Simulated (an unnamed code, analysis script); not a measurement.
# Stoner picture of NiClO, part 2 of 2

Wanted: E(M), the field that holds each moment, and the spin susceptibility of NiClO.

unnamed code; PBE with U = 3 eV on Ni d (ortho-atomic projectors), PAW set soft_1.

So far, energy from the run without spin (meV): step 6 (total moment fixed at 0.444 μB) -122.

**7. Total moment fixed at 0.889 μB**

Level of this step: unnamed-code DFT, collinear, total moment fixed by two Fermi levels; PBE+U, PAW set soft_1; PAW set soft_1 (unnamed code).

The input, input.yaml:

```yaml
crystal:
  lattice:
    - [3.03431, 0.0, 0.0]
    - [0.0, 3.677763, 0.0]
    - [0.0, 0.0, 7.564156]
  atoms:
    - { symbol: Ni, position: [0.0, 0.0, 0.10604032], spin: 0.4445 }
    - { symbol: Ni, position: [0.5, 0.5, 0.89395968], spin: 0.4445 }
    - { symbol: Cl, position: [0.0, 0.5, 0.68142194] }
    - { symbol: Cl, position: [0.5, 0.0, 0.31857806] }
    - { symbol: O, position: [0.5, 0.0, 0.9478179] }
    - { symbol: O, position: [0.0, 0.5, 0.0521821] }
magnetization:
  spin_polarized: true
  initial_magnetization: 0.889
  spin_locking: { lock_magnetization: hard }
kpoints:
  mp_grid: { grid: [13, 11, 5] }
hamiltonian:
  xc: pbe
  hubbard:
    projectors: ortho-atomic
    sites: [{ species: Ni, l: d, u_eff: 3.0 }]
  pseudopotentials: { kind: paw, paw: { folder: soft_1 } }
scf:
  occupations: { method: fermi_dirac, width: 0.02 }
  max_iter: 120
  convergence: { dr2_threshold: 1.0e-08 }
basis:
  ecutwfc: 420.0
```

Launch:

```bash
$ dft run input.yaml --threads 1 --pin off --max-ram 2560MiB --backend cpu --events-out ev --progress --plain --runs-dir out
```

Numbers of over 12 decimals in the logs are rounded to 6 here.

What it wrote:

```text
[...]
Crystal: 6 atoms, lattice volume = 84.412 Å³
Basis set: ecut = 420 eV, 1627 PW (Γ)
Bands: 38, of which v1, the nominal top of the filled ones, is band 31 counted from 1 (30 counted from 0)
Symmetry: 8 space group operations
[...]
k-points: 126 of 715
[...]
Starting moments: Σ|m| = 0.889 μB on 2 of 6 sites
[...]
Per-site moments (μB) at R_I (Å): [(0.412907, 0.776931), (0.412907, 0.776931), (0.00456503, 0.911836), (0.00456503, 0.911836), (-0.00069847, 0.776931), (-0.00069847, 0.776931)]
Free energy (F): -14968.947121 eV
[...]
Internal energy: -14968.942836 eV  (E = F + TS)
E sigma→0 (E₀):  -14968.944978 eV
Entropy (-TS):   -0.004284 eV (-0.714 meV/atom)
Fermi energy:    7.530453 (↑ 7.383432, ↓ 7.677474) eV
[...]
Occupation matrices written to <dir>
[key lines of the parts left out:]
SCF converged after 19 iterations
Magnetization: 0.8890 μB (31.4445 up, 30.5555 down)
```

The job ended after 8 min (1 thread of Arm Neoverse V1, shared host; peak memory 2.2 GiB).

The energy is -172 meV from the state without spin, and the largest site carries 0.413 μB.

For the energy from the run without spin, step 6 gave -122 meV; this run, with fixed moment 0.889 μB/cell, gives -172 meV.

**8. Total moment fixed at 1.333 μB**

input.yaml, the sections that differ from step 7:

```yaml
crystal:
  lattice:
    - [3.03431, 0.0, 0.0]
    - [0.0, 3.677763, 0.0]
    - [0.0, 0.0, 7.564156]
  atoms:
    - { symbol: Ni, position: [0.0, 0.0, 0.10604032], spin: 0.6665 }
    - { symbol: Ni, position: [0.5, 0.5, 0.89395968], spin: 0.6665 }
    - { symbol: Cl, position: [0.0, 0.5, 0.68142194] }
    - { symbol: Cl, position: [0.5, 0.0, 0.31857806] }
    - { symbol: O, position: [0.5, 0.0, 0.9478179] }
    - { symbol: O, position: [0.0, 0.5, 0.0521821] }
magnetization:
  spin_polarized: true
  initial_magnetization: 1.333
  spin_locking: { lock_magnetization: hard }
# kpoints, hamiltonian, scf, basis: as in step 7
```

What it wrote:

```text
Engine: dft, aarch64-unknown-linux-gnu
Pseudopotentials: kind: paw
Pseudopotential: Ni, paw, valence charge 18, recommended cutoff 420 eV (normal), soft_1/Ni.paw
Pseudopotential: Cl, paw, valence charge 7, recommended cutoff 420 eV (normal), soft_1/Cl.paw
Pseudopotential: O, paw, valence charge 6, recommended cutoff 420 eV (normal), soft_1/O.paw
Functional definition: PBE
[...]
E_closure    = -0.000000  (closes the sum)
  Σ components = -14969.038856   (vs F -14969.038856, Δ=0.00e0)
Occupation matrices written to <dir>
Error: SIGTERM received: cancelled ahead of the end of the searches for a lower state and the checks behind the self-consistent cycle: the result that stood is reported, with what was made of it, and may lie above the state on which the run would have ended. Run again (if it sets checkpoint.write, name a new directory there), the deck makes the searches and checks
[key lines of the parts left out:]
SCF converged after 16 iterations
Magnetization: 1.3330 μB (31.6665 up, 30.3335 down)
Free energy (F): -14969.038856 eV
Fermi energy:    7.598155 (↑ 7.343572, ↓ 7.852738) eV
```

Run time: 9 min. Hardware: 1 thread; peak memory 2.2 GiB.

The run was cut off at the time left to it in the session, and no result is taken from it.

**9. Total moment fixed at 1.778 μB**

input.yaml, the sections that differ from step 8:

```yaml
crystal:
  lattice:
    - [3.03431, 0.0, 0.0]
    - [0.0, 3.677763, 0.0]
    - [0.0, 0.0, 7.564156]
  atoms:
    - { symbol: Ni, position: [0.0, 0.0, 0.10604032], spin: 0.889 }
    - { symbol: Ni, position: [0.5, 0.5, 0.89395968], spin: 0.889 }
    - { symbol: Cl, position: [0.0, 0.5, 0.68142194] }
    - { symbol: Cl, position: [0.5, 0.0, 0.31857806] }
    - { symbol: O, position: [0.5, 0.0, 0.9478179] }
    - { symbol: O, position: [0.0, 0.5, 0.0521821] }
magnetization:
  spin_polarized: true
  initial_magnetization: 1.778
  spin_locking: { lock_magnetization: hard }
# kpoints, hamiltonian, scf, basis: as in step 8
```

What it wrote:

```text
Engine: dft, aarch64-unknown-linux-gnu
Pseudopotentials: kind: paw
Pseudopotential: Ni, paw, valence charge 18, recommended cutoff 420 eV (normal), soft_1/Ni.paw
Pseudopotential: Cl, paw, valence charge 7, recommended cutoff 420 eV (normal), soft_1/Cl.paw
Pseudopotential: O, paw, valence charge 6, recommended cutoff 420 eV (normal), soft_1/O.paw
Functional definition: PBE
[...]
E_closure    = -0.000000  (closes the sum)
  Σ components = -14969.171454   (vs F -14969.171454, Δ=0.00e0)
Occupation matrices written to <dir>
Error: SIGTERM received: cancelled ahead of the end of the searches for a lower state and the checks behind the self-consistent cycle: the result that stood is reported, with what was made of it, and may lie above the state on which the run would have ended. Run again (if it sets checkpoint.write, name a new directory there), the deck makes the searches and checks
[key lines of the parts left out:]
SCF converged after 15 iterations
Magnetization: 1.7780 μB (31.8890 up, 30.1110 down)
Free energy (F): -14969.171454 eV
Fermi energy:    7.649673 (↑ 7.301538, ↓ 7.997808) eV
```

Run time: 8.9 min. Hardware: 1 thread; peak memory 2.2 GiB.

The run was cut off at the time left to it in the session, and no result is taken from it.

**10. Total moment fixed at 2.222 μB**

input.yaml, the sections that differ from step 9:

```yaml
crystal:
  lattice:
    - [3.03431, 0.0, 0.0]
    - [0.0, 3.677763, 0.0]
    - [0.0, 0.0, 7.564156]
  atoms:
    - { symbol: Ni, position: [0.0, 0.0, 0.10604032], spin: 1.111 }
    - { symbol: Ni, position: [0.5, 0.5, 0.89395968], spin: 1.111 }
    - { symbol: Cl, position: [0.0, 0.5, 0.68142194] }
    - { symbol: Cl, position: [0.5, 0.0, 0.31857806] }
    - { symbol: O, position: [0.5, 0.0, 0.9478179] }
    - { symbol: O, position: [0.0, 0.5, 0.0521821] }
magnetization:
  spin_polarized: true
  initial_magnetization: 2.222
  spin_locking: { lock_magnetization: hard }
# kpoints, hamiltonian, scf, basis: as in step 9
```

What it wrote:

```text
[...]
Crystal: 6 atoms, lattice volume = 84.412 Å³
Basis set: ecut = 420 eV, 1627 PW (Γ)
Bands: 39, of which v1, the nominal top of the filled ones, is band 31 counted from 1 (30 counted from 0)
Symmetry: 8 space group operations
[...]
k-points: 126 of 715
[...]
Starting moments: Σ|m| = 2.222 μB on 2 of 6 sites
[...]
Per-site moments (μB) at R_I (Å): [(0.989900, 0.776931), (0.989900, 0.776931), (0.040231, 0.911836), (0.040231, 0.911836), (0.011004, 0.776931), (0.011004, 0.776931)]
Free energy (F): -14969.177986 eV
[...]
Internal energy: -14969.174842 eV  (E = F + TS)
E sigma→0 (E₀):  -14969.176414 eV
Entropy (-TS):   -0.003144 eV (-0.524 meV/atom)
Fermi energy:    6.939580 (↑ 7.321417, ↓ 6.557742) eV
[...]
Occupation matrices written to <dir>
[key lines of the parts left out:]
SCF converged after 15 iterations
Magnetization: 2.2220 μB (32.1110 up, 29.8890 down)
```

Run time: 82 s. Hardware: 1 thread; peak memory 0.87 GiB.

The energy is -403 meV from the state without spin, and the largest site carries 0.990 μB.

For the energy from the run without spin, step 6 gave -122 meV; this run, with fixed moment 2.222 μB/cell, gives -403 meV.

**11. Total moment fixed at 4 μB**

input.yaml, the sections that differ from step 10:

```yaml
crystal:
  lattice:
    - [3.03431, 0.0, 0.0]
    - [0.0, 3.677763, 0.0]
    - [0.0, 0.0, 7.564156]
  atoms:
    - { symbol: Ni, position: [0.0, 0.0, 0.10604032], spin: 2.0 }
    - { symbol: Ni, position: [0.5, 0.5, 0.89395968], spin: 2.0 }
    - { symbol: Cl, position: [0.0, 0.5, 0.68142194] }
    - { symbol: Cl, position: [0.5, 0.0, 0.31857806] }
    - { symbol: O, position: [0.5, 0.0, 0.9478179] }
    - { symbol: O, position: [0.0, 0.5, 0.0521821] }
magnetization:
  spin_polarized: true
  initial_magnetization: 4.0
  spin_locking: { lock_magnetization: hard }
# kpoints, hamiltonian, scf, basis: as in step 10
```

What it wrote:

```text
[...]
Crystal: 6 atoms, lattice volume = 84.412 Å³
Basis set: ecut = 420 eV, 1627 PW (Γ)
Bands: 40, of which v1, the nominal top of the filled ones, is band 31 counted from 1 (30 counted from 0)
Symmetry: 8 space group operations
[...]
k-points: 126 of 715
[...]
Starting moments: Σ|m| = 4 μB on 2 of 6 sites
[...]
Per-site moments (μB) at R_I (Å): [(1.340848, 0.776931), (1.340848, 0.776931), (0.240410, 0.911836), (0.240410, 0.911836), (0.247270, 0.776931), (0.247270, 0.776931)]
Free energy (F): -14968.248269 eV
[...]
Internal energy: -14968.240944 eV  (E = F + TS)
E sigma→0 (E₀):  -14968.244607 eV
Entropy (-TS):   -0.007325 eV (-1.221 meV/atom)
Fermi energy:    6.987198 (↑ 7.559240, ↓ 6.415156) eV
[...]
Occupation matrices written to <dir>
[key lines of the parts left out:]
SCF converged after 16 iterations
Magnetization: 4.0000 μB (33.0000 up, 29.0000 down)
```

Elapsed: 76 s, on 1 thread; peak memory 0.89 GiB.

The energy is 527 meV from the state without spin, and the largest site carries 1.34 μB.

3 more runs differ from these in the same keys alone and are tabled below.

**12. No field, tight threshold**

A field gives a second route to the same curve. A thousand tesla shift each spin by 58 meV, and the threshold is tightened so that small induced moments are resolved.

input.yaml, the sections that differ from step 11:

```yaml
crystal:
  lattice:
    - [3.03431, 0.0, 0.0]
    - [0.0, 3.677763, 0.0]
    - [0.0, 0.0, 7.564156]
  atoms:
    - { symbol: Ni, position: [0.0, 0.0, 0.10604032], spin: 0.95 }
    - { symbol: Ni, position: [0.5, 0.5, 0.89395968], spin: 0.95 }
    - { symbol: Cl, position: [0.0, 0.5, 0.68142194] }
    - { symbol: Cl, position: [0.5, 0.0, 0.31857806] }
    - { symbol: O, position: [0.5, 0.0, 0.9478179] }
    - { symbol: O, position: [0.0, 0.5, 0.0521821] }
magnetization:
  spin_polarized: true
scf:
  occupations: { method: fermi_dirac, width: 0.02 }
  max_iter: 120
  convergence: { dr2_threshold: 1.0e-10 }
# kpoints, hamiltonian, basis: as in step 11
```

What it wrote:

```text
[...]
Crystal: 6 atoms, lattice volume = 84.412 Å³
Basis set: ecut = 420 eV, 1627 PW (Γ)
Bands: 39, of which v1, the nominal top of the filled ones, is band 31 counted from 1 (30 counted from 0)
Symmetry: 8 space group operations
[...]
k-points: 126 of 715
[...]
Starting moments: Σ|m| = 1.9 μB on 2 of 6 sites
[...]
Per-site moments (μB) at R_I (Å): [(0.946163, 0.776931), (0.946163, 0.776931), (0.00673207, 0.911836), (0.00673207, 0.911836), (-0.00786228, 0.776931), (-0.00786228, 0.776931)]
Free energy (F): -14969.250543 eV
[...]
Internal energy: -14969.247390 eV  (E = F + TS)
E sigma→0 (E₀):  -14969.248966 eV
Entropy (-TS):   -0.003153 eV (-0.525 meV/atom)
Fermi energy:    7.273711 eV
[...]
Occupation matrices written to <dir>
[key lines of the parts left out:]
SCF converged after 24 iterations
Magnetization: 2.0000 μB (32.0000 up, 30.0000 down)
```

The job ended after 1.7 min (1 thread; peak memory 0.88 GiB).

The net moment is 2 μB a cell.

**13. Field of 1500 T**

Edit input.yaml of step 12 so:

```diff
@@ -14,2 +14,3 @@
   spin_polarized: true
+  magnetic_field: 1500.0
 kpoints:
```

What it wrote:

```text
[...]
Crystal: 6 atoms, lattice volume = 84.412 Å³
Basis set: ecut = 420 eV, 1627 PW (Γ)
Bands: 39, of which v1, the nominal top of the filled ones, is band 31 counted from 1 (30 counted from 0)
Symmetry: 8 space group operations
[...]
k-points: 126 of 715
[...]
Starting moments: Σ|m| = 1.9 μB on 2 of 6 sites
[...]
Per-site moments (μB) at R_I (Å): [(0.946163, 0.776931), (0.946163, 0.776931), (0.00673205, 0.911836), (0.00673205, 0.911836), (-0.00786233, 0.776931), (-0.00786233, 0.776931)]
Free energy (F): -14969.424194 eV
[...]
Internal energy: -14969.421041 eV  (E = F + TS)
E sigma→0 (E₀):  -14969.422618 eV
Entropy (-TS):   -0.003153 eV (-0.525 meV/atom)
Fermi energy:    7.186886 eV
[...]
Occupation matrices written to <dir>
[key lines of the parts left out:]
SCF converged after 19 iterations
Magnetization: 2.0000 μB (32.0000 up, 30.0000 down)
```

It took 84 s on 1 thread; peak memory 0.86 GiB.

The net moment is 2 μB a cell.

2 more runs differ from these in the same keys alone and are tabled below.

**14. Side runs that gave no result**

| changed | outcome |
| --- | --- |
| magnetization | cut off at the time limit |

**15. The curves**

Table of energy less the state without spin by total moment:

| total moment (μB/cell) | energy less the state without spin (meV/cell) |
| --- | --- |
| 0.00 | 0 |
| 0.44 | -122 |
| 0.89 | -172 |
| 2.22 | -403 |
| 2.67 | -202 |
| 3.11 | 29.3 |
| 3.56 | 275 |
| 4.00 | 527 |

The field that holds a moment is half the difference of the two Fermi levels over μB.

The field that holds the moment by total moment:

| total moment (μB/cell) | field that holds the moment (T) |
| --- | --- |
| 0.44 | -1216 |
| 0.89 | -2540 |
| 2.22 | 6597 |
| 2.67 | 8614 |
| 3.11 | 9289 |
| 3.56 | 9740 |
| 4.00 | 9883 |

Site moments:

| total (μB) | Ni no. 1 (μB) | Ni no. 2 (μB) | Cl no. 3 (μB) | Cl no. 4 (μB) | O no. 5 (μB) | O no. 6 (μB) |
| --- | --- | --- | --- | --- | --- | --- |
| 0.444 | 0.1736 | 0.1736 | 0.0112 | 0.0112 | 0.0186 | 0.0186 |
| 0.889 | 0.4129 | 0.4129 | 0.0046 | 0.0046 | -7.00e-4 | -7.00e-4 |
| 2.222 | 0.9899 | 0.9899 | 0.0402 | 0.0402 | 0.011 | 0.011 |
| 2.667 | 1.075 | 1.075 | 0.1049 | 0.1049 | 0.0538 | 0.0538 |
| 3.111 | 1.161 | 1.161 | 0.1514 | 0.1514 | 0.1189 | 0.1189 |
| 3.556 | 1.247 | 1.247 | 0.2006 | 0.2006 | 0.1809 | 0.1809 |
| 4 | 1.341 | 1.341 | 0.2404 | 0.2404 | 0.2473 | 0.2473 |

The total moment stays at 2 μB/cell for field from 0 to 1500 T.

The curve does not join the state without spin smoothly (the slope dE/dM at the first moment does not lead to it, since local moments or a jump lie between), so that state is only the zero of energy, and no Stoner or Landau analysis is made.

**16. Summary of results**

- state of the free run: ferromagnetic
- net moment of the free run: 2 μB
- energy of the free run from the state without spin: -475 meV a cell
- lowest of the fixed moments tried: M = 2.222 μB, -403 meV
- dM/dB between 0 and 300 T: 5.2e-12 μB a cell per 1000 T

What this shows: At this level the system is magnetic: the free run keeps 0.946 μB on the largest site. No other order was typed. The free run, at 2.00 μB, lies 475 meV under the state without spin and so below every fixed moment tried: the minimum falls between two of them. Among the fixed moments, E(M) falls 403 meV below the state without spin and is lowest near 2.222 μB on this grid. Between 0.889 and 2.222 μB the change of energy is far from what the holding fields at both ends integrate to: the field bends sharply there, or the points lie on different branches. The field acts on spins alone. The 13 fixed-moment and field runs took 48 min of wall time, added up. Energies are free energies at a smearing of 0.02 eV, and with partly filled levels differences shift, at times strongly, as the smearing goes to zero.

[Logs and program files are shortened in this print: banners, set-up blocks, solver, clock and traceback lines can be left out without a mark of their own.]

[Logs are printed without paths, hosts, clocks, repeated set-up lines and the standing remarks that a program may print on its own settings, such as how far it seeks lower states.]

[Hosts, paths, dates, database ids (printed as entryN), source tags and the programs' standing remarks are cut or masked in the printed files.]
